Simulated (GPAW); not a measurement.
# Cost against accuracy in the optics of InP

Aim: to see which settings the spectrum of InP depends on, and what each costs. The cell comes from an older database entry, whose edges can differ from later determinations, mostly by under a per cent.

Calculated with GPAW 26.7.0; DFT, PBE, plane-wave PAW (GPAW data sets), scalar-relativistic, RPA, optical limit.

The database entry behind the starting cell differs from later determinations by our own check (0.1 to 0.3 % short, probably kX units), so it need not match the best structure at ambient conditions.

## (1) The structure

The structure is cubic, space group F-43m (No. 216). Conventional cell: a = 5.861 Å, b = 5.861 Å, c = 5.861 Å, α = 90.00°, β = 90.00°, γ = 90.00°. Nearest to In lie 4 P at 2.54 Å. P has 4 In at 2.54 Å nearest. Farther neighbours are not listed.

## (2) Ground state

The self-consistent density comes first; it also tells whether there is a gap, which decides the occupations and the need for a Drude term.

This step: DFT, PBE, plane-wave PAW (GPAW data sets), scalar-relativistic, ground state (GPAW 26.7.0).

gs.py reads:

```python
from ase import Atoms
from ase.dft.bandgap import bandgap
from gpaw import GPAW, PW, FermiDirac

atoms = Atoms(['In', 'P'],
              cell=[[0.000000000000, 2.930500000000, 2.930500000000],
                    [2.930500000000, 0.000000000000, 2.930500000000],
                    [2.930500000000, 2.930500000000, 0.000000000000]],
              scaled_positions=[[0.000000000000, 0.000000000000, 0.000000000000],
                                [0.750000000000, 0.750000000000, 0.750000000000]],
              pbc=[True, True, True])
atoms.calc = GPAW(mode=PW(500), xc='PBE', kpts={'size': (7, 7, 7), 'gamma': True},
                  occupations=FermiDirac(0.05), maxiter=150, txt='gs.txt')
print('energy (eV)', atoms.get_potential_energy())
print('Fermi level (eV)', atoms.calc.get_fermi_level())
print('valence electrons', atoms.calc.get_number_of_electrons())
print('gap (eV)', bandgap(atoms.calc, output=None)[0])
print('direct gap (eV)', bandgap(atoms.calc, direct=True, output=None)[0])
atoms.calc.write('gs.gpw')
```

Run with:

```
OMP_NUM_THREADS=1 python gs.py
```

Numbers of over 12 decimals in the logs are rounded to 6 here.

The program printed:

```text
__  _  _
 | _ |_)|_||  |
 |__||  | ||/\| - 26.7.0

Versions:
  Python: 3.12.14
  ASE:    3.29.0
  Numpy:  2.5.5
  Scipy:  1.18.1
  Libxc:  7.0.0

Input parameters:
  mode=PW(ecut=500.0),
  kpts=MonkhorstPack(size=(7, 7, 7), gamma=True),
  maxiter=150,
  occupations=Occupations(name='fermi-dirac', width=0.05, fixmagmom=False),
  xc=XC(name='PBE')

Diagonalizing LCAO Hamiltonian
Converting LCAO to pw mode

[...]
|          1 |        -9.181 |     2.000 |
|          2 |        -9.181 |     2.000 |
[...]
|         11 |         8.983 |     0.000 |
|         12 |         8.983 |     0.000 |

Gap: 0.709 eV
Transition (v -> c):
  (s=0, k=0, n=8, [0.00, 0.00, 0.00]) -> (s=0, k=0, n=9, [0.00, 0.00, 0.00])
No difference between direct/indirect transitions

--- standard output ---
energy (eV) -8.593269
Fermi level (eV) 5.303235
valence electrons 18.0
gap (eV) 0.709453
direct gap (eV) 0.709453
[key lines of the parts left out:]
Converged in 9 steps
Free energy:      -8.593273
dipole moment: (-16.909770, -16.909770, -16.909770)  # |e|*Ang
```

Wall time 8.8 s (1 thread of Arm Neoverse V1, shared host); peak memory 0.14 GiB.

Numbers from this step:

* energy: -8.593 eV
* Fermi energy: 5.303 eV
* gap on the k-mesh: 0.7095 eV
* direct gap on the mesh: 0.7095 eV
* electrons: 18

There is a gap, 0.71 eV on this mesh (points off the mesh can give less), so no carriers' term is needed.

## (3) Bands for the response

The response needs many more empty bands than the density does.

This step: DFT, PBE, plane-wave PAW (GPAW data sets), scalar-relativistic, bands at fixed density (GPAW 26.7.0).

nscf.py reads:

```python
from ase.dft.bandgap import bandgap
from gpaw import GPAW, FermiDirac

calc = GPAW('gs.gpw').fixed_density(kpts={'size': (10, 10, 10), 'gamma': True}, nbands=41, convergence={'bands': 35},
                                    occupations=FermiDirac(0.001), txt='nscf.txt')
print('gap (eV)', bandgap(calc, output=None)[0])
print('direct gap (eV)', bandgap(calc, direct=True, output=None)[0])
print('top band over the Fermi level (eV)', min(calc.get_eigenvalues(kpt=k)[34] for k in range(len(calc.get_ibz_k_points()))) - calc.get_fermi_level())
calc.write('full.gpw', mode='all')
```

Run with:

```
OMP_NUM_THREADS=1 python nscf.py
```

The program printed:

```text
Diagonalizing LCAO Hamiltonian
Converting LCAO to pw mode
convergence criteria:
- Maximum integral of absolute [eigenst]ate change: 4e-08 eV^2 / valence electron
maximum number of iterations: 150

SCF iterations
|iter     |      energy | eigst |  dens |
|iter:   1||             | +3.56 |       |
|iter:   2||             | +2.03 |       |
|iter:   3||             | +1.02 |       |
[...]
|iter:  14||             | -6.68 |       |
|iter:  15||             | -7.22 |       |
|iter:  16||             | -7.78c|       |
SCF steps: 16
  __  _  _
 | _ |_)|_||  |
 |__||  | ||/\| - 26.7.0

Versions:
  Python: 3.12.14
  ASE:    3.29.0
  Numpy:  2.5.5
  Scipy:  1.18.1
  Libxc:  7.0.0

Input parameters:
  mode=PW(ecut=500.0),
  convergence={'bands': 35},
  gpts=array([24, 24, 24]),
  kpts=MonkhorstPack(size=(10, 10, 10), gamma=True),
  maxiter=150,
  nbands=41,
  occupations=Occupations(name='fermi-dirac', width=0.001, fixmagmom=False),
  parallel={},
  xc=XC(name='PBE')

--- standard output ---
gap (eV) 0.709453
direct gap (eV) 0.709453
top band over the Fermi level (eV) 29.581225
```

The job ended after 87 s (1 thread; peak memory 0.2 GiB).

## (4) Dielectric function, RPA

Transitions between filled and empty bands, summed over the zone, give the optical response, so mesh, band count and broadening shape it.

The induced potential is part of this response.

This step: DFT, PBE, plane-wave PAW (GPAW data sets), scalar-relativistic, RPA, optical limit (GPAW 26.7.0).

df.py reads:

```python
from gpaw.response.df import DielectricFunction

df = DielectricFunction('full.gpw', frequencies={'type': 'nonlinear', 'domega0': 0.03, 'omega2': 8},
                        ecut=60,
                        eta=0.15,
                        nbands=35,
                        txt='df.txt')
for direction in ['x']:
    df.get_dielectric_function(xc='RPA', direction=direction, filename=f'df_{direction}.csv')
```

Run with:

```
OMP_NUM_THREADS=1 python df.py
```

The program printed:

```text
Using integrator: PointIntegrator
NonLinearFrequencyDescriptor(from 0.000 to 49.084 eV, 463 points)
Nonperiodic BCs:  [False False False]
Using integrator: PointIntegrator
NonLinearFrequencyDescriptor(from 0.000 to 49.084 eV, 463 points)
Nonperiodic BCs:  [False False False]

Calculating chi0 body with:
    Ground state adapter containing:
    Number of spins: 1
    Number of kpoints: 1000
    Number of irreducible kpoints: 47
    Number of completely occupied states: 9
    Number of partially occupied states: 9

    Linear response parametrization:
    q_c: [0.0, 0.0, 0.0]
[...]
Calculating chi0 optical extensions with:
    Ground state adapter containing:
    Number of spins: 1
    Number of kpoints: 1000
    Number of irreducible kpoints: 47
    Number of completely occupied states: 9
    Number of partially occupied states: 9

    Linear response parametrization:
    Number of frequency points: 463
    Planewave cutoff: 60.0
    Number of bands: 35
    Number of planewaves: 59
    Broadening (eta): 0.15
Integrating chi0 head and wings.

Symmetries of q_c:
    Direct symmetries (Uq -> q): 24
    Indirect symmetries (TUq -> q): 24
In total 48 allowed symmetries.

47 groups of equivalent kpoints. 95.3% reduction.

Integral kind: spectral function wings
```

The job ended after 12 s (1 thread; peak memory 0.29 GiB).

This step gave:

```
electronic dielectric constant ε∞, mean over x, y and z (by symmetry where fewer were run) : 11.80
centre of weight of the strongest loss peak in the window                                  : 14.54 eV
```

The Im ε, E ∥ x has structure finer than the step of the table below, so its rows give means over 1 eV, whole bins alone (the curve runs from 0 to 21.9 eV). Peaks (eV: height): 0.7: 4.68, 4.2: 20.1, 5.1: 14.2.

Sum at mesh points, not converged in k; values under the direct gap are tails of Lorentzian lines. Table of Im ε, E ∥ x by photon energy; means over each step:

| photon energy (eV) | Im ε, E ∥ x |
| --- | --- |
| 1 | 2.26 |
| 2 | 5.33 |
| 3 | 8.21 |
| 4 | 12.7 |
| 5 | 10.4 |
| 6 | 6.53 |
| 7 | 4.19 |
| 8 | 2.63 |
| 9 | 1.83 |
| 10 | 1.32 |
| 11 | 0.890 |
| 12 | 0.613 |
| 13 | 0.526 |
| 14 | 0.410 |
| 15 | 0.333 |
| 16 | 0.332 |
| 17 | 0.379 |
| 18 | 0.330 |
| 19 | 0.319 |
| 20 | 0.294 |
| 21 | 0.248 |

## (5) ALDA kernel

The adiabatic LDA kernel adds short-range exchange and correlation to the response; in crystals it binds no excitons.

This step: DFT, PBE, plane-wave PAW (GPAW data sets), scalar-relativistic, linear-response TDDFT with the ALDA kernel, optical limit (GPAW 26.7.0).

Changes to df.py since step 4:

```diff
@@ -8,2 +8,2 @@
 for direction in ['x']:
-    df.get_dielectric_function(xc='RPA', direction=direction, filename=f'df_{direction}.csv')
+    df.get_dielectric_function(xc='ALDA', direction=direction, filename=f'df_{direction}.csv')
```

Run with:

```
OMP_NUM_THREADS=1 python df.py
```

The program printed:

```text
Using integrator: PointIntegrator
NonLinearFrequencyDescriptor(from 0.000 to 49.084 eV, 463 points)
Nonperiodic BCs:  [False False False]
Using integrator: PointIntegrator
NonLinearFrequencyDescriptor(from 0.000 to 49.084 eV, 463 points)
Nonperiodic BCs:  [False False False]

Calculating chi0 body with:
    Ground state adapter containing:
    Number of spins: 1
    Number of kpoints: 1000
    Number of irreducible kpoints: 47
    Number of completely occupied states: 9
    Number of partially occupied states: 9

    Linear response parametrization:
    q_c: [0.0, 0.0, 0.0]
[...]
Calculating chi0 optical extensions with:
    Ground state adapter containing:
    Number of spins: 1
    Number of kpoints: 1000
    Number of irreducible kpoints: 47
    Number of completely occupied states: 9
    Number of partially occupied states: 9

    Linear response parametrization:
    Number of frequency points: 463
    Planewave cutoff: 60.0
    Number of bands: 35
    Number of planewaves: 59
    Broadening (eta): 0.15
Integrating chi0 head and wings.

Symmetries of q_c:
    Direct symmetries (Uq -> q): 24
    Indirect symmetries (TUq -> q): 24
In total 48 allowed symmetries.

47 groups of equivalent kpoints. 95.3% reduction.

Integral kind: spectral function wings
```

Wall time 14 s (1 thread); peak memory 0.65 GiB.

Numbers from this step:

| Property | Result |
| --- | --- |
| electronic dielectric constant ε∞, mean over x, y and z (by symmetry where fewer were run) | 12.35 |
| centre of weight of the strongest loss peak in the window | 14.60 eV |

The Im ε has structure finer than the step of the table below, so its rows give means over 0.5 eV, whole bins alone (the curve runs from 0 to 21.9 eV). Peaks (eV: height): base run 0.72: 4.68, 4.24: 20.1, 5.08: 14.2; ALDA kernel 0.72: 4.79, 4.24: 21.2, 5.03: 14.5.

The runs together. Table of Im ε by photon energy; means over each step:

| photon energy (eV) | base run | ALDA kernel |
| --- | --- | --- |
| 0.5 | 2.14 | 2.20 |
| 1.0 | 1.89 | 1.95 |
| 1.5 | 2.95 | 3.14 |
| 2.0 | 4.31 | 4.71 |
| 2.5 | 7.95 | 8.60 |
| 3.0 | 8.32 | 9.19 |
| 3.5 | 8.34 | 9.19 |
| 4.0 | 13.6 | 15.2 |
| 4.5 | 12.4 | 12.8 |
| 5.0 | 12.1 | 12.5 |
| 5.5 | 8.14 | 8.00 |
| 6.0 | 6.30 | 6.26 |
| 6.5 | 5.39 | 5.38 |
| 7.0 | 4.09 | 3.96 |
| 7.5 | 3.26 | 3.15 |
| 8.0 | 2.58 | 2.48 |
| 8.5 | 2.12 | 2.08 |
| 9.0 | 1.84 | 1.83 |
| 9.5 | 1.59 | 1.58 |
| 10.0 | 1.27 | 1.29 |
| 10.5 | 1.11 | 1.07 |
| 11.0 | 0.893 | 0.863 |
| 11.5 | 0.747 | 0.716 |
| 12.0 | 0.589 | 0.570 |
| 12.5 | 0.570 | 0.563 |
| 13.0 | 0.524 | 0.509 |
| 13.5 | 0.482 | 0.463 |
| 14.0 | 0.412 | 0.392 |
| 14.5 | 0.335 | 0.321 |
| 15.0 | 0.340 | 0.328 |
| 15.5 | 0.314 | 0.301 |
| 16.0 | 0.317 | 0.311 |
| 16.5 | 0.388 | 0.377 |
| 17.0 | 0.375 | 0.368 |
| 17.5 | 0.378 | 0.352 |
| 18.0 | 0.312 | 0.296 |
| 18.5 | 0.318 | 0.323 |
| 19.0 | 0.319 | 0.331 |
| 19.5 | 0.317 | 0.326 |
| 20.0 | 0.301 | 0.300 |
| 20.5 | 0.248 | 0.241 |
| 21.0 | 0.249 | 0.248 |
| 21.5 | 0.235 | 0.217 |

ε∞ goes from 11.8 to 12.4 and the centre of weight of the strongest loss peak goes from 14.5 to 14.6 eV, at about the same cost with the bands' step included (this step alone took 14 s, against 12 s).

## (6) Results

| Item | Value |
| --- | --- |
| electronic dielectric constant ε∞, mean over x, y and z (by symmetry where fewer were run) (RPA) | 11.8 |
| centre of weight of the strongest loss peak in the window, first axis | 14.5 eV |

In words: ε∞ moves in “ALDA kernel” (+5 %). On the mesh the gap is 0.71 eV and the least direct gap 0.71 eV. In the base spectrum excitons and phonon-assisted transitions are missing; PBE gaps are as a rule too small, which pulls the onset down and ε∞ up. Spin-orbit coupling is left out although heavy atoms are present. In the base run the sum runs over mesh points 0.19 Å⁻¹ apart with no interpolation, so peaks are partly noise of the mesh; over so small a direct gap single mesh points weigh heavily, so ε∞, n and their changes from run to run can be far off.

[Machine, clock and banner lines and Python warnings are left out of the logs.]

[Logs are printed without paths, hosts, clocks, repeated set-up lines and the standing remarks that a program may print on its own settings, such as how far it seeks lower states.]

[Hosts, paths, dates, database ids (printed as entryN), source tags and the programs' standing remarks are cut or masked in the printed files.]
